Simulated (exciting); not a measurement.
# Electron–core-hole interaction in the B K spectrum of AlBO3

Wanted: the near-edge spectrum and the bound core excitons at the B K edge of AlBO3.

Calculated with exciting sodium; X-ray absorption, core-level Bethe-Salpeter equation, exchange and statically screened direct term, Tamm-Dancoff, all-electron LAPW+lo LDA.

Most raw output is cut from this account.

## 1. Starting point

The structure is trigonal, space group R-3c (No. 167). Conventional cell: a = 4.464 Å, b = 4.464 Å, c = 13.745 Å, α = 90.00°, β = 90.00°, γ = 120.00°. Al has 6 O at 1.92 Å nearest. O has 1 B at 1.38 Å and 2 Al at 1.92 Å nearest. Nearest to B lie 3 O at 1.38 Å. Farther neighbours and most contacts between anions are not listed.

Structure file:

```xyz
10
Lattice="2.2319 1.2886 4.5817 -2.2319 1.2886 4.5817 0.0000 -2.5772 4.5817" Properties=species:S:1:pos:R:3 pbc="T T T"
Al    0.0000    0.0000    6.8725
Al    0.0000    0.0000    0.0000
O    -0.6897    1.3826    5.7271
O     1.5422   -0.0940    5.7271
O    -0.8525   -1.2886    5.7271
O     0.6897   -1.3826    8.0179
O    -1.5422    0.0940    8.0179
O     0.8525    1.2886    8.0179
B     0.0000    0.0000   10.3088
B     0.0000    0.0000    3.4363
```

Differences between curves are given as r.m.s. difference over r.m.s. height.

## 2. The self-consistent potential

The species files are the program's own, with muffin-tin radii set in the input.

input.xml reads:

```
<input>
  <title>AlBO3</title>
  <structure speciespath="." autormt="false" epslat="1.0e-5">
    <crystal>
      <basevect>4.2176797368 2.4350785314 8.6580951928</basevect>
      <basevect>-4.2176797368 2.4350785314 8.6580951928</basevect>
      <basevect>0.0000000000 -4.8701570628 8.6580951928</basevect>
    </crystal>
    <species speciesfile="Al.xml" rmt="1.833">
      <atom coord="0.5000000000 0.5000000000 0.5000000000"/>
      <atom coord="0.0000000000 0.0000000000 0.0000000000"/>
    </species>
    <species speciesfile="O.xml" rmt="1.264">
      <atom coord="0.4409800000 0.7500000000 0.0590200000"/>
      <atom coord="0.7500000000 0.0590200000 0.4409800000"/>
      <atom coord="0.0590200000 0.4409800000 0.7500000000"/>
      <atom coord="0.5590200000 0.2500000000 0.9409800000"/>
      <atom coord="0.2500000000 0.9409800000 0.5590200000"/>
      <atom coord="0.9409800000 0.5590200000 0.2500000000"/>
    </species>
    <species speciesfile="B.xml" rmt="1.264">
      <atom coord="0.7500000000 0.7500000000 0.7500000000"/>
      <atom coord="0.2500000000 0.2500000000 0.2500000000"/>
    </species>
  </structure>
  <groundstate do="fromscratch" xctype="LDA_PW" ngridk="3 3 3" rgkmax="6.5" gmaxvr="14" nempty="8" swidth="0.001" maxscl="100" epsengy="1e-5"/>
</input>
```

Launch:

```console
$ OMP_NUM_THREADS=1 mpirun -n 2 exciting
```

Wall time 3.1 min (2 MPI ranks of Arm Neoverse V1, shared host).

The warnings file holds hints only, no warning.

The mesh shows a gap of 5.77 eV. Core levels (Dirac, from the valence top):

| atom | level | energy (eV) |
| --- | --- | --- |
| Al | 1s1/2 | -1496.9 |
| Al | 2s1/2 | -100.1 |
| O | 1s1/2 | -500.2 |
| B | 1s1/2 | -170.2 |

## 3. A richer basis for the empty states

Each species file gets more local orbitals, built from u and its energy derivative at 0.15 Ha and u at 0.9 Ha.

input.xml is that of step 2.

SPECIES.xml, added lines reads:

```
<lo l="L">  <!-- L = 0, 1, 2 -->
  <wf matchingOrder="0" trialEnergy="0.1500" searchE="false"/>
  <wf matchingOrder="1" trialEnergy="0.1500" searchE="false"/>
  <wf matchingOrder="0" trialEnergy="0.9000" searchE="false"/>
</lo>
```

Launch:

```console
$ OMP_NUM_THREADS=1 mpirun -n 2 exciting
```

It took 3.9 min on 2 MPI ranks.

Against the first ground state the total energy moves by -6 meV an atom and the gap by 0.00 eV.

## 4. Screening, kernels and BSE for B atom 9

The absorber has 3 O at 1.38 Å (trigonal planar, site symmetry 32).

Changes to input.xml since step 3:

```diff
@@ -25,3 +25,20 @@
   </structure>
-  <groundstate do="fromscratch" xctype="LDA_PW" ngridk="3 3 3" rgkmax="6.5" gmaxvr="14" nempty="8" swidth="0.001" maxscl="100" epsengy="1e-5"/>
+  <groundstate do="skip" xctype="LDA_PW" ngridk="3 3 3" rgkmax="6.5" gmaxvr="14" nempty="8" swidth="0.001" maxscl="100" epsengy="1e-5"/>
+  <xs xstype="BSE" ngridk="3 3 3" ngridq="3 3 3" vkloff="0.097 0.273 0.493" rgkmax="6.5" nempty="32" gqmax="3" lmaxapwwf="5" lmaxemat="2" broad="0.01654" tevout="true">
+    <energywindow intv="6.023 7.640" points="439"/>
+    <screening screentype="full" nempty="55"/>
+    <BSE xas="true" xasspecies="3" xasatom="1" xasedge="K" bsetype="singlet" nstlxas="1 28"/>
+    <qpointset>
+      <qpoint>0 0 0</qpoint>
+    </qpointset>
+    <plan>
+      <doonly task="xsgeneigvec"/>
+      <doonly task="writepmatxs"/>
+      <doonly task="scrgeneigvec"/>
+      <doonly task="scrwritepmat"/>
+      <doonly task="screen"/>
+      <doonly task="scrcoulint"/>
+      <doonly task="exccoulint"/>
+    </plan>
+  </xs>
 </input>
```

input.xml for the last start (plan only) reads:

```
  <plan>
    <doonly task="bse"/>
  </plan>
```

Launch:

```console
$ OMP_NUM_THREADS=1 mpirun -n 2 exciting
$ OMP_NUM_THREADS=2 exciting
```

Elapsed: 26 min, on 2 MPI ranks.

Wall time by task: xsgeneigvec 71 s, writepmatxs 11 s, scrgeneigvec 75 s, scrwritepmat 11 s, screen 7.8 min, scrcoulint 9.3 min, exccoulint 6.4 min, bse 4.5 s.

The B K spectrum of B atom 9 (energy from the Kohn–Sham onset, core level to the lowest empty state found on the meshes used, 175.90 eV; the ground-state mesh sets it, and the shifted mesh has its lowest transition 0.07 eV above it; Im ε scaled to the maximum of the singlet run; cut below the end of the band set):

| E (eV) | isotropic | ε ⊥ c | ε ∥ c |
| --- | --- | --- | --- |
| -8.5 | 0.02 | 0.00 | 0.05 |
| -8.0 | 0.03 | 0.00 | 0.07 |
| -7.5 | 0.04 | 0.00 | 0.10 |
| -7.0 | 0.05 | 0.01 | 0.15 |
| -6.5 | 0.09 | 0.01 | 0.25 |
| -6.0 | 0.18 | 0.01 | 0.52 |
| -5.5 | 0.47 | 0.01 | 1.39 |
| -5.0 | 1.00 | 0.01 | 2.98 |
| -4.5 | 0.44 | 0.01 | 1.30 |
| -4.0 | 0.17 | 0.01 | 0.49 |
| -3.5 | 0.09 | 0.01 | 0.24 |
| -3.0 | 0.06 | 0.01 | 0.14 |
| -2.5 | 0.04 | 0.02 | 0.10 |
| -2.0 | 0.04 | 0.02 | 0.07 |
| -1.5 | 0.04 | 0.03 | 0.05 |
| -1.0 | 0.04 | 0.04 | 0.05 |
| -0.5 | 0.06 | 0.07 | 0.05 |
| 0.0 | 0.08 | 0.10 | 0.05 |
| 0.5 | 0.11 | 0.15 | 0.04 |
| 1.0 | 0.17 | 0.24 | 0.03 |
| 1.5 | 0.31 | 0.45 | 0.03 |
| 2.0 | 0.46 | 0.67 | 0.02 |
| 2.5 | 0.47 | 0.69 | 0.03 |
| 3.0 | 0.46 | 0.68 | 0.04 |
| 3.5 | 0.42 | 0.61 | 0.04 |
| 4.0 | 0.37 | 0.54 | 0.04 |
| 4.5 | 0.31 | 0.45 | 0.04 |
| 5.0 | 0.27 | 0.38 | 0.05 |
| 5.5 | 0.25 | 0.35 | 0.05 |
| 6.0 | 0.24 | 0.33 | 0.05 |
| 6.5 | 0.24 | 0.33 | 0.06 |
| 7.0 | 0.21 | 0.28 | 0.06 |
| 7.5 | 0.17 | 0.22 | 0.08 |
| 8.0 | 0.16 | 0.19 | 0.10 |
| 8.5 | 0.18 | 0.19 | 0.15 |
| 9.0 | 0.18 | 0.16 | 0.21 |
| 9.5 | 0.14 | 0.13 | 0.16 |
| 10.0 | 0.11 | 0.10 | 0.12 |
| 10.5 | 0.10 | 0.10 | 0.10 |
| 11.0 | 0.10 | 0.11 | 0.08 |
| 11.5 | 0.09 | 0.10 | 0.07 |
| 12.0 | 0.08 | 0.08 | 0.06 |
| 12.5 | 0.06 | 0.06 | 0.06 |
| 13.0 | 0.06 | 0.05 | 0.07 |
| 13.5 | 0.07 | 0.06 | 0.11 |
| 14.0 | 0.08 | 0.05 | 0.14 |

Maxima (height): -5.0 eV (1.00), 2.8 eV (0.47) and 8.7 eV (0.18).

The Hamiltonian has 1512 rows. The lowest groups of eigenvalues and the brightest ones, on the scale above (the program counts from the shifted mesh's onset, 0.07 eV higher). Core spinors bring spin-forbidden partners, so dark means forbidden by spin or by symmetry, and the shifted mesh splits states that symmetry would keep together:

| energy (eV) | states within 10 meV | relative strength |
| --- | --- | --- |
| -5.503 | 1 | dark |
| -5.016 | 1 | 1.00 |
| -0.757 | 2 | 9.1e-4 |
| -0.674 | 2 | 0.0020 |
| -0.493 | 4 | 0.0047 |
| -0.418 | 2 | 5.3e-4 |
| 1.646 | 1 | 0.051 |
| 1.822 | 1 | 0.041 |
| 2.040 | 1 | 0.048 |
| 2.080 | 1 | 0.076 |
| 2.332 | 1 | 0.042 |
| 2.608 | 1 | 0.040 |

## 5. Independent particles

Changes to input.xml since step 4:

```diff
@@ -29,3 +29,3 @@
     <screening screentype="full" nempty="55"/>
-    <BSE xas="true" xasspecies="3" xasatom="1" xasedge="K" bsetype="singlet" nstlxas="1 28"/>
+    <BSE xas="true" xasspecies="3" xasatom="1" xasedge="K" bsetype="IP" nstlxas="1 28"/>
     <qpointset>
@@ -34,9 +34,3 @@
     <plan>
-      <doonly task="xsgeneigvec"/>
-      <doonly task="writepmatxs"/>
-      <doonly task="scrgeneigvec"/>
-      <doonly task="scrwritepmat"/>
-      <doonly task="screen"/>
-      <doonly task="scrcoulint"/>
-      <doonly task="exccoulint"/>
+      <doonly task="bse"/>
     </plan>
```

Launch:

```console
$ OMP_NUM_THREADS=2 exciting
```

Elapsed: 1.5 s, on 2 threads.

Maxima (height): 1.0 eV (0.45), 9.1 eV (0.23), 11.2 eV (0.42) and 13.5 eV (0.44). The spectrum differs from the singlet run by 97 % r.m.s. Moving the earlier curve by +6.2 eV leaves 50 %. The highest maximum lies at 1.0 eV (0.45), against -5.0 eV (1.00).

## 6. Exchange alone

Changes to input.xml since step 5:

```diff
@@ -29,3 +29,3 @@
     <screening screentype="full" nempty="55"/>
-    <BSE xas="true" xasspecies="3" xasatom="1" xasedge="K" bsetype="IP" nstlxas="1 28"/>
+    <BSE xas="true" xasspecies="3" xasatom="1" xasedge="K" bsetype="RPA" nstlxas="1 28"/>
     <qpointset>
```

Launch:

```console
$ OMP_NUM_THREADS=2 exciting
```

Run time: 6 s. Hardware: 2 threads.

Maxima (height): 1.7 eV (0.44), 11.4 eV (0.39) and 13.7 eV (0.48). The spectrum differs from the independent-particle run by 19 % r.m.s. Moving the earlier curve by +0.4 eV leaves 8 %. The highest maximum lies at 13.7 eV (0.48), against 1.0 eV (0.45).

## 7. Direct term alone

Changes to input.xml since step 6:

```diff
@@ -29,3 +29,3 @@
     <screening screentype="full" nempty="55"/>
-    <BSE xas="true" xasspecies="3" xasatom="1" xasedge="K" bsetype="RPA" nstlxas="1 28"/>
+    <BSE xas="true" xasspecies="3" xasatom="1" xasedge="K" bsetype="triplet" nstlxas="1 28"/>
     <qpointset>
```

Launch:

```console
$ OMP_NUM_THREADS=2 exciting
```

Elapsed: 6 s, on 2 threads.

Maxima (height): -5.5 eV (1.02), 1.9 eV (0.58) and 8.7 eV (0.16). Against the singlet run the r.m.s. difference is 47 %. Moving the earlier curve by -0.5 eV leaves 9 %. The highest maximum lies at -5.5 eV (1.02), against -5.0 eV (1.00).

## 8. Broadening

Changed against the first singlet run: half width (eV) from 0.45 to 1.35.

Changes to input.xml since step 7:

```diff
@@ -26,6 +26,6 @@
   <groundstate do="skip" xctype="LDA_PW" ngridk="3 3 3" rgkmax="6.5" gmaxvr="14" nempty="8" swidth="0.001" maxscl="100" epsengy="1e-5"/>
-  <xs xstype="BSE" ngridk="3 3 3" ngridq="3 3 3" vkloff="0.097 0.273 0.493" rgkmax="6.5" nempty="32" gqmax="3" lmaxapwwf="5" lmaxemat="2" broad="0.01654" tevout="true">
+  <xs xstype="BSE" ngridk="3 3 3" ngridq="3 3 3" vkloff="0.097 0.273 0.493" rgkmax="6.5" nempty="32" gqmax="3" lmaxapwwf="5" lmaxemat="2" broad="0.04961" tevout="true">
     <energywindow intv="6.023 7.640" points="439"/>
     <screening screentype="full" nempty="55"/>
-    <BSE xas="true" xasspecies="3" xasatom="1" xasedge="K" bsetype="triplet" nstlxas="1 28"/>
+    <BSE xas="true" xasspecies="3" xasatom="1" xasedge="K" bsetype="singlet" nstlxas="1 28"/>
     <qpointset>
```

Launch:

```console
$ OMP_NUM_THREADS=2 exciting
```

The job ended after 6 s (2 threads).

The spectrum differs from the singlet run by 42 % r.m.s. The highest maximum lies at -5.0 eV (0.35), against -5.0 eV (1.00). Only the width of each line changes; the area stays. A table step wider than the lines misses their tops.

| E (eV) | first run | this run |
| --- | --- | --- |
| -12.0 | 0.01 | 0.02 |
| -11.0 | 0.01 | 0.02 |
| -10.0 | 0.01 | 0.03 |
| -9.0 | 0.02 | 0.04 |
| -8.0 | 0.03 | 0.07 |
| -7.0 | 0.05 | 0.12 |
| -6.0 | 0.18 | 0.23 |
| -5.0 | 1.00 | 0.35 |
| -4.0 | 0.17 | 0.23 |
| -3.0 | 0.06 | 0.13 |
| -2.0 | 0.04 | 0.10 |
| -1.0 | 0.04 | 0.10 |
| 0.0 | 0.08 | 0.14 |
| 1.0 | 0.17 | 0.21 |
| 2.0 | 0.46 | 0.31 |
| 3.0 | 0.46 | 0.34 |
| 4.0 | 0.37 | 0.31 |
| 5.0 | 0.27 | 0.26 |
| 6.0 | 0.24 | 0.23 |
| 7.0 | 0.21 | 0.20 |
| 8.0 | 0.16 | 0.17 |
| 9.0 | 0.18 | 0.15 |
| 10.0 | 0.11 | 0.12 |
| 11.0 | 0.10 | 0.10 |
| 12.0 | 0.08 | 0.09 |
| 13.0 | 0.06 | 0.08 |
| 14.0 | 0.08 | 0.07 |

## 9. Another input

In this try the input is made faulty on purpose, to show what that does.

Changes to input.xml since step 8:

```diff
@@ -26,6 +26,6 @@
   <groundstate do="skip" xctype="LDA_PW" ngridk="3 3 3" rgkmax="6.5" gmaxvr="14" nempty="8" swidth="0.001" maxscl="100" epsengy="1e-5"/>
-  <xs xstype="BSE" ngridk="3 3 3" ngridq="3 3 3" vkloff="0.097 0.273 0.493" rgkmax="6.5" nempty="32" gqmax="3" lmaxapwwf="5" lmaxemat="2" broad="0.04961" tevout="true">
+  <xs xstype="BSE" ngridk="3 3 3" ngridq="3 3 3" vkloff="0.097 0.273 0.493" rgkmax="6.5" nempty="5" gqmax="3" lmaxapwwf="5" lmaxemat="2" broad="0.01654" tevout="true">
     <energywindow intv="6.023 7.640" points="439"/>
     <screening screentype="full" nempty="55"/>
-    <BSE xas="true" xasspecies="3" xasatom="1" xasedge="K" bsetype="singlet" nstlxas="1 28"/>
+    <BSE xas="true" xasspecies="3" xasatom="1" xasedge="K" bsetype="singlet" nstlxas="1 1"/>
     <qpointset>
@@ -34,3 +34,5 @@
     <plan>
-      <doonly task="bse"/>
+      <doonly task="writepmatxs"/>
+      <doonly task="scrcoulint"/>
+      <doonly task="exccoulint"/>
     </plan>
```

input.xml for the last start (plan only) reads:

```
  <plan>
    <doonly task="bse"/>
  </plan>
```

Launch:

```console
$ OMP_NUM_THREADS=1 mpirun -n 2 exciting
$ OMP_NUM_THREADS=2 exciting
```

It took 1.9 min on 2 MPI ranks.

Wall time by task: writepmatxs 8.6 s, scrcoulint 82 s, exccoulint 20 s, bse 0.8 s.

The input has a fault: far too few conduction bands in the BSE. Against the singlet run the r.m.s. difference is 100 %. The highest maximum lies at -2.6 eV (0.35), against -5.0 eV (1.00). The first bright state moves from -5.02 to -2.54 eV. Transitions to the missing bands are absent and can't mix into the lines that are left.

| E (eV) | first run | this run |
| --- | --- | --- |
| -8.0 | 0.03 | 0.00 |
| -7.0 | 0.05 | 0.00 |
| -6.0 | 0.18 | 0.01 |
| -5.0 | 1.00 | 0.01 |
| -4.0 | 0.17 | 0.03 |
| -3.0 | 0.06 | 0.18 |
| -2.0 | 0.04 | 0.15 |
| -1.0 | 0.04 | 0.03 |
| 0.0 | 0.08 | 0.02 |
| 1.0 | 0.17 | 0.01 |
| 2.0 | 0.46 | 0.00 |
| 3.0 | 0.46 | 0.00 |
| 4.0 | 0.37 | 0.00 |
| 5.0 | 0.27 | 0.00 |
| 6.0 | 0.24 | 0.00 |
| 7.0 | 0.21 | 0.00 |
| 8.0 | 0.16 | 0.00 |
| 9.0 | 0.18 | 0.00 |
| 10.0 | 0.11 | 0.00 |
| 11.0 | 0.10 | 0.00 |
| 12.0 | 0.08 | 0.00 |
| 13.0 | 0.06 | 0.00 |
| 14.0 | 0.08 | 0.00 |

## 10. A changed run

Changes to input.xml since step 9:

```diff
@@ -26,6 +26,6 @@
   <groundstate do="skip" xctype="LDA_PW" ngridk="3 3 3" rgkmax="6.5" gmaxvr="14" nempty="8" swidth="0.001" maxscl="100" epsengy="1e-5"/>
-  <xs xstype="BSE" ngridk="3 3 3" ngridq="3 3 3" vkloff="0.097 0.273 0.493" rgkmax="6.5" nempty="5" gqmax="3" lmaxapwwf="5" lmaxemat="2" broad="0.01654" tevout="true">
+  <xs xstype="BSE" ngridk="2 2 2" ngridq="2 2 2" vkloff="0 0 0" rgkmax="6.5" nempty="32" gqmax="3" lmaxapwwf="5" lmaxemat="2" broad="0.01654" tevout="true">
     <energywindow intv="6.023 7.640" points="439"/>
     <screening screentype="full" nempty="55"/>
-    <BSE xas="true" xasspecies="3" xasatom="1" xasedge="K" bsetype="singlet" nstlxas="1 1"/>
+    <BSE xas="true" xasspecies="3" xasatom="1" xasedge="K" bsetype="singlet" nstlxas="1 28"/>
     <qpointset>
@@ -34,3 +34,7 @@
     <plan>
+      <doonly task="xsgeneigvec"/>
       <doonly task="writepmatxs"/>
+      <doonly task="scrgeneigvec"/>
+      <doonly task="scrwritepmat"/>
+      <doonly task="screen"/>
       <doonly task="scrcoulint"/>
```

input.xml for the last start (plan only) reads:

```
  <plan>
    <doonly task="bse"/>
  </plan>
```

The job ended after 5.7 min (2 MPI ranks).

The input has a fault: a coarse mesh through the zone centre samples only symmetric points. In all it changes the k mesh from 3×3×3 to 2×2×2 and mesh offset from shifted to 0 0 0. The spectrum differs from the singlet run by 27 % r.m.s. The first bright state moves from -5.02 to -4.88 eV. The lowest bare transition of this run lies at 0.18 eV, against 0.07. A coarse mesh samples few band energies, and it inflates the long-range part of the attraction. Symmetric points repeat the same band energies.

| E (eV) | first run | this run |
| --- | --- | --- |
| -8.0 | 0.03 | 0.02 |
| -7.0 | 0.05 | 0.05 |
| -6.0 | 0.18 | 0.14 |
| -5.0 | 1.00 | 0.92 |
| -4.0 | 0.17 | 0.21 |
| -3.0 | 0.06 | 0.06 |
| -2.0 | 0.04 | 0.04 |
| -1.0 | 0.04 | 0.05 |
| 0.0 | 0.08 | 0.08 |
| 1.0 | 0.17 | 0.17 |
| 2.0 | 0.46 | 0.51 |
| 3.0 | 0.46 | 0.29 |
| 4.0 | 0.37 | 0.41 |
| 5.0 | 0.27 | 0.31 |
| 6.0 | 0.24 | 0.21 |
| 7.0 | 0.21 | 0.20 |
| 8.0 | 0.16 | 0.18 |
| 9.0 | 0.18 | 0.17 |
| 10.0 | 0.11 | 0.07 |
| 11.0 | 0.10 | 0.09 |
| 12.0 | 0.08 | 0.10 |
| 13.0 | 0.06 | 0.06 |
| 14.0 | 0.08 | 0.07 |

## 11. The levels of theory side by side

| level | curve passes 0.15 (eV) | highest maximum (eV) | its height |
| --- | --- | --- | --- |
| IP | 0.0 | 1.0 | 0.45 |
| RPA | 0.3 | 13.7 | 0.48 |
| direct only | -6.6 | -5.5 | 1.02 |
| singlet | -6.1 | -5.0 | 1.00 |

| E (eV) | IP | RPA | direct only | singlet |
| --- | --- | --- | --- | --- |
| -9.0 | 0.00 | 0.00 | 0.02 | 0.02 |
| -8.0 | 0.00 | 0.00 | 0.04 | 0.03 |
| -7.0 | 0.00 | 0.00 | 0.09 | 0.05 |
| -6.0 | 0.00 | 0.00 | 0.46 | 0.18 |
| -5.0 | 0.01 | 0.01 | 0.46 | 1.00 |
| -4.0 | 0.01 | 0.01 | 0.09 | 0.17 |
| -3.0 | 0.01 | 0.01 | 0.04 | 0.06 |
| -2.0 | 0.02 | 0.02 | 0.04 | 0.04 |
| -1.0 | 0.04 | 0.03 | 0.05 | 0.04 |
| 0.0 | 0.17 | 0.10 | 0.10 | 0.08 |
| 1.0 | 0.45 | 0.33 | 0.25 | 0.17 |
| 2.0 | 0.26 | 0.39 | 0.57 | 0.46 |
| 3.0 | 0.08 | 0.10 | 0.45 | 0.46 |
| 4.0 | 0.09 | 0.09 | 0.32 | 0.37 |
| 5.0 | 0.10 | 0.10 | 0.23 | 0.27 |
| 6.0 | 0.12 | 0.11 | 0.21 | 0.24 |
| 7.0 | 0.14 | 0.12 | 0.18 | 0.21 |
| 8.0 | 0.17 | 0.14 | 0.14 | 0.16 |
| 9.0 | 0.23 | 0.20 | 0.16 | 0.18 |
| 10.0 | 0.26 | 0.22 | 0.10 | 0.11 |
| 11.0 | 0.40 | 0.36 | 0.09 | 0.10 |
| 12.0 | 0.38 | 0.37 | 0.07 | 0.08 |
| 13.0 | 0.41 | 0.40 | 0.05 | 0.06 |
| 14.0 | 0.34 | 0.42 | 0.08 | 0.08 |

## 12. Results

| Property | Result |
| --- | --- |
| absorber and edge | B K, atom 9 |
| surroundings | 3 O at 1.38 Å (trigonal planar, site symmetry 32) |
| first bright state | -5.02 eV from the Kohn–Sham onset, on this mesh |
| highest maximum | -5.0 eV |
| cost of the BSE run | 26 min on 2 MPI ranks of Arm Neoverse V1, shared host; the last task ran on as many threads |

What this shows: Is a core exciton bound? Yes on this mesh: the first bright state (over 5 % of the brightest) lies at -5.02 eV from the Kohn–Sham onset and at -5.09 eV from the lowest bare transition of its own mesh; weaker or dark states reach down to -5.50 eV. Changing the half width (eV) from 0.45 to 1.35 alters the spectrum by 42 % r.m.s. Exchange alone changes the independent-particle spectrum by 19 % r.m.s. Leaving exchange out of the full kernel changes the spectrum by 47 % r.m.s. A mesh of 27 points doesn't converge binding energies, and fine structure above the first lines is partly noise of the mesh. Exchange and the short-range direct term aren't converged in the kernel cutoff. The zero comes from the unshifted 3×3×3 ground-state mesh; it is exact only where the band minimum lies on that mesh. The Kohn–Sham onset, 176 eV, is no photon energy (tabulated edge of the element: 188 eV): the scale needs a rigid shift. No quasiparticle correction widens the gap or stretches the bands. Vibrations and energy-dependent lifetimes are left out. The structure is a published determination, not relaxed.

[Logs are printed without paths, hosts, clocks, repeated set-up lines and the standing remarks that a program may print on its own settings, such as how far it seeks lower states.]

[Hosts, paths, dates, database ids (printed as entryN), source tags and the programs' standing remarks are cut or masked in the printed files.]
